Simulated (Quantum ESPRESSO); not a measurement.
# Monolayer GeSe, strain +2 %: surface electronic structure, part 3 of 5

Aim: the bands that angle-resolved photoemission would see on monolayer GeSe, strain +2 %, and the vacuum level.

Quantum ESPRESSO 7.5; DFT, PBEsol, plane waves, ultrasoft GBRV pseudopotentials, scalar-relativistic.

So far, gap on the k-mesh (eV): step 2 (relaxation) 1.44; step 3 (self-consistent run) 1.34.

### 5. Projected DOS and spectra

projwfc.x splits the states by atom and shell, which the spectra need, since each shell has its own cross section.

The input, projwfc.in:

```
&projwfc
  prefix = 'pes'
  outdir = './tmp'
  filpdos = 'pes'
  ngauss = 0
  degauss = 0.00882
  DeltaE = 0.05
  Emin = -30.84
  Emax = 11.16
/
```

Run with:

```console
$ OMP_NUM_THREADS=1 mpirun -n 4 projwfc.x -in projwfc.in > projwfc.out
```

Log:

```text
[banner, memory and clock lines left out]
Program PROJWFC v.7.5 starts

          URL

     ./tmp/pes.save/

     IMPORTANT: XC functional enforced from input :
     Exchange-correlation= PBESOL
                           (   1   4  10   8   0   0   0)
     Any further DFT definition will be discarded
     Please, verify this is what you really want

     negative rho (up, down):  3.782E-04 0.000E+00

     Gaussian broadening (read from input): ngauss,degauss=   0    0.008820

     Calling projwave ....
     one sub-group per band group will be used

     linear algebra parallelized on   4 procs

  Problem Sizes
  natomwfc =           26
  nx       =           13
  nbnd     =           28
  nkstot   =           20
  npwx     =         2282
  nkb      =           72

     Atomic states used for projection
     (read from pseudopotential files):

     state #   1: atom   1 (Ge ), wfc  1 (l=2 m= 1)
     state #   2: atom   1 (Ge ), wfc  1 (l=2 m= 2)
     state #   3: atom   1 (Ge ), wfc  1 (l=2 m= 3)
     state #   4: atom   1 (Ge ), wfc  1 (l=2 m= 4)
     state #   5: atom   1 (Ge ), wfc  1 (l=2 m= 5)
     state #   6: atom   1 (Ge ), wfc  2 (l=0 m= 1)
     state #   7: atom   1 (Ge ), wfc  3 (l=1 m= 1)
     state #   8: atom   1 (Ge ), wfc  3 (l=1 m= 2)
     state #   9: atom   1 (Ge ), wfc  3 (l=1 m= 3)
     state #  10: atom   2 (Se ), wfc  1 (l=0 m= 1)
     state #  11: atom   2 (Se ), wfc  2 (l=1 m= 1)
     state #  12: atom   2 (Se ), wfc  2 (l=1 m= 2)
     state #  13: atom   2 (Se ), wfc  2 (l=1 m= 3)
     state #  14: atom   3 (Se ), wfc  1 (l=0 m= 1)
     state #  15: atom   3 (Se ), wfc  2 (l=1 m= 1)
     state #  16: atom   3 (Se ), wfc  2 (l=1 m= 2)
     state #  17: atom   3 (Se ), wfc  2 (l=1 m= 3)
     state #  18: atom   4 (Ge ), wfc  1 (l=2 m= 1)
     state #  19: atom   4 (Ge ), wfc  1 (l=2 m= 2)
     state #  20: atom   4 (Ge ), wfc  1 (l=2 m= 3)
     state #  21: atom   4 (Ge ), wfc  1 (l=2 m= 4)
     state #  22: atom   4 (Ge ), wfc  1 (l=2 m= 5)
     state #  23: atom   4 (Ge ), wfc  2 (l=0 m= 1)
     state #  24: atom   4 (Ge ), wfc  3 (l=1 m= 1)
     state #  25: atom   4 (Ge ), wfc  3 (l=1 m= 2)
     state #  26: atom   4 (Ge ), wfc  3 (l=1 m= 3)

 k =   0.0000000000  0.0000000000  0.0000000000
==== e(   1) =   -25.65031 eV ====
     psi = 0.225*[#   4]+0.225*[#  21]+0.174*[#   1]+0.174*[#  18]+0.101*[#   3]
          +0.101*[#  20]
    |psi|^2 = 1.000
==== e(   2) =   -25.64749 eV ====
     psi = 0.432*[#   5]+0.432*[#  22]+0.067*[#   2]+0.067*[#  19]
    |psi|^2 = 1.000
==== e(   3) =   -25.64430 eV ====
     psi = 0.405*[#   5]+0.405*[#  22]+0.095*[#   2]+0.095*[#  19]
    |psi|^2 = 1.000
==== e(   4) =   -25.64362 eV ====
     psi = 0.314*[#   4]+0.314*[#  21]+0.107*[#   1]+0.107*[#  18]+0.079*[#   3]
          +0.079*[#  20]
    |psi|^2 = 1.000
==== e(   5) =   -25.62790 eV ====
     psi = 0.266*[#   1]+0.266*[#  18]+0.232*[#   4]+0.232*[#  21]+0.002*[#   3]
          +0.002*[#  20]
    |psi|^2 = 1.000
==== e(   6) =   -25.62012 eV ====
     psi = 0.337*[#   1]+0.337*[#  18]+0.152*[#   4]+0.152*[#  21]+0.011*[#   3]
          +0.011*[#  20]
    |psi|^2 = 1.000
==== e(   7) =   -25.61418 eV ====
     psi = 0.405*[#   2]+0.405*[#  19]+0.094*[#   5]+0.094*[#  22]
    |psi|^2 = 1.000
==== e(   8) =   -25.61024 eV ====
     psi = 0.433*[#   2]+0.433*[#  19]+0.067*[#   5]+0.067*[#  22]
    |psi|^2 = 1.000
==== e(   9) =   -25.60724 eV ====
     psi = 0.398*[#   3]+0.398*[#  20]+0.059*[#   1]+0.059*[#  18]+0.043*[#   4]
          +0.043*[#  21]
    |psi|^2 = 1.000
==== e(  10) =   -25.60200 eV ====
     psi = 0.410*[#   3]+0.410*[#  20]+0.056*[#   1]+0.056*[#  18]+0.034*[#   4]
          +0.034*[#  21]
    |psi|^2 = 1.000
==== e(  11) =   -15.30543 eV ====
     psi = 0.337*[#  10]+0.337*[#  14]+0.125*[#   6]+0.125*[#  23]+0.027*[#   7]
          +0.027*[#  24]+0.007*[#  11]+0.007*[#  15]+0.003*[#   9]+0.003*[#  26]

    |psi|^2 = 0.999
==== e(  12) =   -13.91060 eV ====
     psi = 0.425*[#  10]+0.425*[#  14]+0.032*[#   7]+0.032*[#  24]+0.025*[#   6]
          +0.025*[#  23]+0.014*[#   9]+0.014*[#  26]+0.001*[#  11]+0.001*[#  15]

    |psi|^2 = 0.998
==== e(  13) =    -8.75942 eV ====
     psi = 0.376*[#   6]+0.376*[#  23]+0.053*[#  11]+0.053*[#  15]+0.041*[#  13]
          +0.041*[#  17]+0.027*[#  10]+0.027*[#  14]
    |psi|^2 = 0.997
==== e(  14) =    -7.01758 eV ====
     psi = 0.238*[#   6]+0.238*[#  23]+0.137*[#  10]+0.137*[#  14]+0.101*[#  11]
          +0.101*[#  15]+0.010*[#   7]+0.010*[#  24]+0.007*[#  13]+0.007*[#  17]
          +0.005*[#   9]+0.005*[#  26]
    |psi|^2 = 0.998
==== e(  15) =    -5.18186 eV ====
     psi = 0.165*[#  11]+0.165*[#  15]+0.160*[#   7]+0.160*[#  24]+0.091*[#   6]
          +0.091*[#  23]+0.063*[#  13]+0.063*[#  17]+0.013*[#   9]+0.013*[#  26]
          +0.001*[#  10]+0.001*[#  14]
    |psi|^2 = 0.986
==== e(  16) =    -4.70460 eV ====
     psi = 0.269*[#  13]+0.269*[#  17]+0.157*[#   9]+0.157*[#  26]+0.046*[#  11]
          +0.046*[#  15]+0.014*[#   7]+0.014*[#  24]+0.010*[#   6]+0.010*[#  23]

    |psi|^2 = 0.992
[...]
psi = 0.336*[#  12]+0.336*[#  16]+0.160*[#   8]+0.160*[#  25]
[...]
psi = 0.318*[#  13]+0.318*[#  17]+0.097*[#   9]+0.097*[#  26]+0.036*[#   6]
          +0.036*[#  23]+0.026*[#  11]+0.026*[#  15]+0.018*[#   7]+0.018*[#  24]

[...]
psi = 0.399*[#  12]+0.399*[#  16]+0.098*[#   8]+0.098*[#  25]
[...]
psi = 0.381*[#  11]+0.381*[#  15]+0.063*[#   6]+0.063*[#  23]+0.030*[#   7]
          +0.030*[#  24]+0.010*[#  13]+0.010*[#  17]+0.009*[#   9]+0.009*[#  26]
          +0.003*[#  10]+0.003*[#  14]
[...]
psi = 0.411*[#   7]+0.411*[#  24]+0.029*[#  10]+0.029*[#  14]+0.013*[#  11]
          +0.013*[#  15]+0.011*[#  13]+0.011*[#  17]+0.011*[#   6]+0.011*[#  23]
          +0.005*[#   9]+0.005*[#  26]
[...]
psi = 0.193*[#   9]+0.193*[#  26]+0.096*[#  13]+0.096*[#  17]+0.007*[#  10]
          +0.007*[#  14]+0.006*[#   6]+0.006*[#  23]
[...]
+0.010*[#  14]+0.006*[#   7]+0.006*[#  24]+0.005*[#   6]+0.005*[#  23]
          +0.001*[#  11]+0.001*[#  15]
[...]
psi = 0.393*[#   8]+0.393*[#  25]+0.097*[#  12]+0.097*[#  16]
[...]
+0.004*[#  26]
[...]
psi = 0.003*[#   7]+0.003*[#  24]
[...]
+0.004*[#  14]+0.003*[#   9]+0.003*[#  26]
[...]
psi = 0.329*[#   8]+0.329*[#  25]+0.161*[#  12]+0.161*[#  16]
[...]
k =   0.0000000000  0.1453576685  0.0000000000
[...]
+0.100*[#  20]
[...]
k =   0.1250000000  0.0000000000  0.0000000000
[...]
psi = 0.432*[#   5]+0.432*[#  22]+0.066*[#   2]+0.066*[#  19]
[...]
psi = 0.407*[#   2]+0.407*[#  19]+0.092*[#   5]+0.092*[#  22]
[...]
psi = 0.433*[#   2]+0.433*[#  19]+0.066*[#   5]+0.066*[#  22]
[...]
+0.036*[#  21]+0.001*[#   5]+0.001*[#  22]
[...]
+0.003*[#  12]+0.003*[#  16]+0.003*[#   9]+0.003*[#  26]
[...]
+0.007*[#  11]+0.007*[#  15]+0.003*[#  12]+0.003*[#  16]
[...]
+0.005*[#  26]+0.003*[#   8]+0.003*[#  25]
[...]
+0.003*[#   6]+0.003*[#  23]+0.003*[#   7]+0.003*[#  24]
[...]
+0.002*[#  16]+0.001*[#   9]+0.001*[#  10]+0.001*[#  14]
[...]
k =   0.1250000000  0.1453576685  0.0000000000
[...]
+0.002*[#  20]+0.001*[#   2]+0.001*[#  19]
[...]
+0.010*[#  20]+0.001*[#   2]+0.001*[#  19]
[...]
+0.003*[#  18]+0.001*[#   3]+0.001*[#  20]
[...]
+0.003*[#  18]+0.001*[#   3]+0.001*[#  20]
[...]
+0.044*[#  21]+0.002*[#   2]+0.002*[#  19]
[...]
+0.003*[#   7]+0.003*[#  24]+0.002*[#   9]+0.002*[#  26]
[...]
+0.007*[#   7]+0.007*[#  24]+0.006*[#   9]+0.006*[#  26]
[...]
+0.005*[#   7]+0.005*[#  24]+0.001*[#   6]+0.001*[#  23]
[...]
+0.009*[#   9]+0.009*[#  26]+0.001*[#   8]+0.001*[#  25]
[...]
+0.013*[#  10]+0.013*[#  14]+0.006*[#   7]+0.006*[#  24]
[...]
+0.006*[#   6]+0.006*[#  23]+0.004*[#   8]+0.004*[#  25]
[...]
k =   0.1250000000  0.2907153369  0.0000000000
[...]
+0.003*[#  20]+0.003*[#   2]+0.003*[#  19]
[...]
+0.008*[#  20]+0.004*[#   2]+0.004*[#  19]
[...]
+0.006*[#  18]+0.003*[#   3]+0.003*[#  20]
[...]
+0.007*[#  18]+0.003*[#   3]+0.003*[#  20]
[...]
+0.015*[#   6]+0.015*[#  23]+0.006*[#  10]+0.006*[#  14]
[...]
psi = 0.001*[#   9]+0.001*[#  11]+0.001*[#  15]+0.001*[#  26]
[...]
k =   0.1250000000 -0.4360730054  0.0000000000
[...]
+0.003*[#   8]+0.003*[#  25]+0.003*[#  11]+0.003*[#  15]
[...]
+0.003*[#   8]+0.003*[#  25]+0.003*[#  11]+0.003*[#  15]
[...]
+0.021*[#   6]+0.021*[#  23]+0.008*[#  10]+0.008*[#  14]
[...]
+0.021*[#   6]+0.021*[#  23]+0.008*[#  10]+0.008*[#  14]
[...]
psi = 0.003*[#   9]+0.003*[#  26]
[...]
psi = 0.003*[#   9]+0.003*[#  26]
[...]
k =   0.2500000000  0.0000000000  0.0000000000
[...]
+0.006*[#  11]+0.006*[#  15]+0.001*[#   9]+0.001*[#  26]
[...]
k =   0.2500000000  0.1453576685  0.0000000000
[...]
k =   0.2500000000  0.2907153369  0.0000000000
[...]
k =   0.2500000000 -0.4360730054  0.0000000000
[...]
k =   0.3750000000  0.0000000000  0.0000000000
[...]
+0.002*[#  13]+0.002*[#  17]
[...]
psi = 0.001*[#   8]+0.001*[#  25]
[...]
k =   0.3750000000  0.1453576685  0.0000000000
[...]
k =   0.3750000000  0.2907153369  0.0000000000
[...]
+0.001*[#  11]+0.001*[#  15]
[...]
k =   0.3750000000 -0.4360730054  0.0000000000
[...]
+0.030*[#  19]+0.005*[#   3]+0.005*[#  20]
[...]
+0.030*[#  19]+0.005*[#   3]+0.005*[#  20]
[...]
+0.048*[#  18]+0.005*[#   3]+0.005*[#  20]
[...]
+0.048*[#  18]+0.005*[#   3]+0.005*[#  20]
[...]
+0.002*[#  11]+0.002*[#  15]
[...]
+0.002*[#  11]+0.002*[#  15]
[...]
+0.002*[#  26]
[...]
+0.002*[#  26]
[...]
+0.002*[#  24]
[...]
+0.002*[#  24]
[...]
k =  -0.5000000000  0.0000000000  0.0000000000
[...]
+0.005*[#  18]+0.002*[#   4]+0.002*[#  21]
[...]
+0.005*[#  18]+0.002*[#   4]+0.002*[#  21]
[...]
+0.056*[#  21]+0.002*[#   5]+0.002*[#  22]
[...]
+0.056*[#  21]+0.002*[#   5]+0.002*[#  22]
[...]
+0.002*[#  11]+0.002*[#  15]
[...]
+0.002*[#  11]+0.002*[#  15]
[...]
+0.002*[#  13]+0.002*[#  17]
[...]
+0.002*[#  13]+0.002*[#  17]
[...]
+0.018*[#   9]+0.018*[#  26]+0.001*[#   6]+0.001*[#  23]
[...]
+0.018*[#   9]+0.018*[#  26]+0.001*[#   6]+0.001*[#  23]
[...]
+0.009*[#   7]+0.009*[#  24]+0.005*[#  12]+0.005*[#  16]
[...]
+0.009*[#   7]+0.009*[#  24]+0.005*[#  12]+0.005*[#  16]
[...]
+0.008*[#  14]
[...]
+0.008*[#  14]
[...]
+0.011*[#  11]+0.011*[#  15]+0.007*[#   7]+0.007*[#  24]
[...]
+0.011*[#  11]+0.011*[#  15]+0.007*[#   7]+0.007*[#  24]
[...]
+0.010*[#   7]+0.010*[#  24]+0.001*[#  10]+0.001*[#  14]
[...]
+0.010*[#   7]+0.010*[#  24]+0.001*[#  10]+0.001*[#  14]
[...]
+0.003*[#  16]
[...]
psi = 0.277*[#   7]+0.277*[#  24]+0.122*[#  11]+0.122*[#  15]+0.022*[#   9]
[...]
+0.008*[#   6]+0.008*[#  23]+0.005*[#  10]+0.005*[#  14]+0.003*[#  12]
          +0.003*[#  16]
[...]
psi = 0.003*[#   8]+0.003*[#  25]
[...]
==== e(  28) =     5.26843 eV ====
     psi = 0.003*[#   8]+0.003*[#  25]
    |psi|^2 = 0.011

 k =  -0.5000000000  0.1453576685  0.0000000000
==== e(   1) =   -25.65175 eV ====
     psi = 0.412*[#   5]+0.412*[#  22]+0.056*[#   2]+0.056*[#  19]+0.014*[#   1]
          +0.014*[#  18]+0.012*[#   3]+0.012*[#  20]+0.005*[#   4]+0.005*[#  21]

    |psi|^2 = 1.000
==== e(   2) =   -25.65175 eV ====
     psi = 0.412*[#   5]+0.412*[#  22]+0.056*[#   2]+0.056*[#  19]+0.014*[#   1]
          +0.014*[#  18]+0.012*[#   3]+0.012*[#  20]+0.005*[#   4]+0.005*[#  21]

    |psi|^2 = 1.000
==== e(   3) =   -25.64001 eV ====
     psi = 0.240*[#   4]+0.240*[#  21]+0.114*[#   1]+0.114*[#  18]+0.113*[#   3]
          +0.113*[#  20]+0.017*[#   2]+0.017*[#  19]+0.016*[#   5]+0.016*[#  22]

    |psi|^2 = 1.000
==== e(   4) =   -25.64001 eV ====
     psi = 0.240*[#   4]+0.240*[#  21]+0.114*[#   1]+0.114*[#  18]+0.113*[#   3]
          +0.113*[#  20]+0.017*[#   2]+0.017*[#  19]+0.016*[#   5]+0.016*[#  22]

    |psi|^2 = 1.000
==== e(   5) =   -25.62312 eV ====
     psi = 0.287*[#   1]+0.287*[#  18]+0.197*[#   4]+0.197*[#  21]+0.010*[#   2]
          +0.010*[#  19]+0.004*[#   3]+0.004*[#  20]+0.001*[#   5]+0.001*[#  22]

    |psi|^2 = 1.000
==== e(   6) =   -25.62312 eV ====
     psi = 0.287*[#   1]+0.287*[#  18]+0.197*[#   4]+0.197*[#  21]+0.010*[#   2]
          +0.010*[#  19]+0.004*[#   3]+0.004*[#  20]+0.001*[#   5]+0.001*[#  22]

    |psi|^2 = 1.000
==== e(   7) =   -25.61446 eV ====
     psi = 0.411*[#   2]+0.411*[#  19]+0.068*[#   5]+0.068*[#  22]+0.018*[#   1]
          +0.018*[#  18]+0.001*[#   4]+0.001*[#  21]+0.001*[#   3]+0.001*[#  20]

    |psi|^2 = 1.0
```

Wall time 2.5 s (4 MPI ranks of Intel Xeon at 2.70GHz, shared host).

Numbers from this step:

- zero of energy: valence-band maximum
- gap from the DOS mesh: 1.337 eV
- share of occupied states in no projected shell: 0.0034 of the occupied states in the window

The DOS has structure finer than the step of the table below, so its rows give means over 2 eV, whole bins alone (the curve runs from -24.6 to 4.85 eV). Peaks (eV: height): total -24.2: 80.5; Se 4p -3.3: 2.76, -2.4: 2.85, -1.9: 2.81, -0.6: 2.58; Ge 4p 2.1: 3.81, 3.4: 3.38, 3.8: 2.36, 4.3: 2.08; Ge 4s -7.8: 3.36, -0.6: 0.715; Se 4s -12.5: 5.25.

DOS against E, zero at the valence-band maximum; means over each step; values in states/eV/cell:

| E (eV) | total | Se 4p | Ge 4p | Ge 4s | Se 4s | Ge 3d |
| --- | --- | --- | --- | --- | --- | --- |
| -16 | 0 | 0 | 0 | 0 | 0 | 0 |
| -14 | 0.727 | 0.0175 | 0.0993 | 0.110 | 0.499 | 3.0e-4 |
| -12 | 1.27 | 0.00984 | 0.168 | 0.0553 | 1.04 | 0.00148 |
| -10 | 0 | 0 | 0 | 0 | 0 | 0 |
| -8 | 1.66 | 0.447 | 0.0352 | 1.06 | 0.111 | 2.2e-4 |
| -6 | 0.337 | 0.0825 | 0.00710 | 0.173 | 0.0737 | 0 |
| -4 | 2.03 | 1.21 | 0.694 | 0.0812 | 0.0228 | 6.7e-4 |
| -2 | 2.74 | 1.82 | 0.698 | 0.156 | 0.0325 | 8.9e-4 |
| 0 | 1.24 | 0.694 | 0.295 | 0.217 | 0.0147 | 2.2e-4 |
| 2 | 2.21 | 0.409 | 1.49 | 0.0586 | 0.124 | 1.5e-4 |

Simulated valence spectra by photon energy, shown to 13 eV, since a deeper line would dwarf them at some energies; the 100 % can be that line's tail at the edge; this run's widths, added to any smearing of the DOS itself: Gaussian 0.6 eV, Lorentzian 0.05 eV plus 0.08 an eV of depth. Table of intensity by binding energy, zero at the valence-band maximum; values in % of the maximum within 13 eV:

| binding energy (eV) | 21.2 eV | 60 eV | 100 eV | 1486.7 eV | 8047.8 eV |
| --- | --- | --- | --- | --- | --- |
| -1.0 | 1.56 | 2.19 | 4.19 | 2.85 | 1.17 |
| -0.5 | 3.74 | 3.67 | 5.59 | 5.47 | 2.48 |
| 0.0 | 23.6 | 17.1 | 17.6 | 29.4 | 14.6 |
| 0.5 | 73.9 | 49.6 | 46.9 | 89.1 | 44.1 |
| 1.0 | 78.7 | 52.1 | 49.5 | 95.0 | 46.4 |
| 1.5 | 76.7 | 39.5 | 39.2 | 82.8 | 35.3 |
| 2.0 | 95.2 | 36.1 | 37.5 | 91.5 | 32.9 |
| 2.5 | 97.9 | 37.0 | 38.9 | 94.7 | 33.9 |
| 3.0 | 96.3 | 37.4 | 39.7 | 94.8 | 34.1 |
| 3.5 | 87.7 | 36.4 | 38.6 | 88.6 | 32.9 |
| 4.0 | 53.4 | 25.0 | 27.5 | 56.6 | 22.1 |
| 4.5 | 30.0 | 16.6 | 19.3 | 34.0 | 14.1 |
| 5.0 | 11.7 | 11.0 | 13.7 | 17.1 | 8.78 |
| 5.5 | 6.08 | 14.0 | 16.0 | 15.8 | 11.4 |
| 6.0 | 6.98 | 24.3 | 24.7 | 25.0 | 20.8 |
| 6.5 | 9.48 | 36.2 | 34.7 | 36.4 | 31.4 |
| 7.0 | 14.8 | 56.5 | 51.5 | 56.3 | 49.3 |
| 7.5 | 22.8 | 86.8 | 76.1 | 85.7 | 75.4 |
| 8.0 | 20.8 | 78.0 | 69.1 | 76.9 | 67.1 |
| 8.5 | 9.14 | 36.0 | 35.3 | 35.4 | 29.9 |
| 9.0 | 3.52 | 16.8 | 20.2 | 16.4 | 13.1 |
| 9.5 | 1.85 | 12.1 | 16.9 | 11.6 | 8.85 |
| 10.0 | 1.19 | 11.4 | 16.9 | 10.9 | 8.35 |
| 10.5 | 0.849 | 13.0 | 18.9 | 12.3 | 9.90 |
| 11.0 | 0.649 | 17.3 | 23.4 | 16.5 | 14.3 |
| 11.5 | - | 28.2 | 33.8 | 27.0 | 25.5 |
| 12.0 | - | 55.4 | 58.9 | 53.5 | 53.9 |
| 12.5 | - | 93.0 | 93.3 | 90.1 | 93.0 |

Maxima picked by a test of local sharpness, so broad peaks and shoulders can be missing; peaks within 0.45 eV of a curve's cut are left out. Valence peaks, by row:

| photon energy (eV) | binding energy (eV) | height (% of the maximum within 13 eV) | main shell | its share (%) |
| --- | --- | --- | --- | --- |
| 21.2 | 7.722 | 24.1 | Se 4p | 96.72 |
| 21.2 | 3.172 | 97.88 | Se 4p | 84.69 |
| 21.2 | 2.272 | 100 | Se 4p | 89.08 |
| 21.2 | 0.7216 | 82.64 | Se 4p | 85.6 |
| 60 | 24.17 | 576.4 | Ge 3d | 99.92 |
| 60 | 12.77 | 100 | Se 4s | 87.1 |
| 60 | 7.672 | 91.27 | Ge 4s | 78.59 |
| 60 | 3.222 | 38.61 | Se 4p | 59.73 |
| 60 | 2.372 | 37.22 | Se 4p | 66.17 |
| 60 | 0.7716 | 55.44 | Ge 4s | 50.38 |
| 100 | 24.17 | 1828 | Ge 3d | 99.98 |
| 100 | 12.77 | 100 | Se 4s | 77.52 |
| 100 | 7.672 | 79.81 | Ge 4s | 71.09 |
| 100 | 3.222 | 40.88 | Se 4p | 53 |
| 100 | 2.372 | 39.05 | Se 4p | 59.25 |
| 100 | 0.7716 | 52.27 | Ge 4s | 42.27 |
| 1487 | 24.17 | 469 | Ge 3d | 99.89 |
| 1487 | 12.77 | 96.93 | Se 4s | 85.22 |
| 1487 | 7.672 | 90 | Ge 4s | 63.92 |
| 1487 | 3.222 | 96.86 | Se 4p | 72.02 |
| 1487 | 2.322 | 95.89 | Se 4p | 78.18 |
| 1487 | 0.7716 | 100 | Se 4p | 59.53 |
| 8048 | 24.17 | 19.45 | Ge 3d | 97.5 |
| 8048 | 12.77 | 100 | Se 4s | 92.74 |
| 8048 | 7.672 | 79.12 | Ge 4s | 77.71 |
| 8048 | 3.222 | 35.16 | Se 4p | 61.82 |
| 8048 | 2.372 | 34.08 | Se 4p | 68.11 |
| 8048 | 0.7716 | 49.38 | Ge 4s | 48.49 |

(Part 3 of 5 ends here.)

[Logs are printed without paths, hosts, clocks, repeated set-up lines and the standing remarks that a program may print on its own settings, such as how far it seeks lower states.]

[Hosts, paths, dates, database ids (printed as entryN), source tags and the programs' standing remarks are cut or masked in the printed files.]

[Maps of the electrostatic potential energy from the unnamed code leave out the sawtooth potential of an applied field or a dipole correction, so their vacuum need not be flat; work functions include it.]
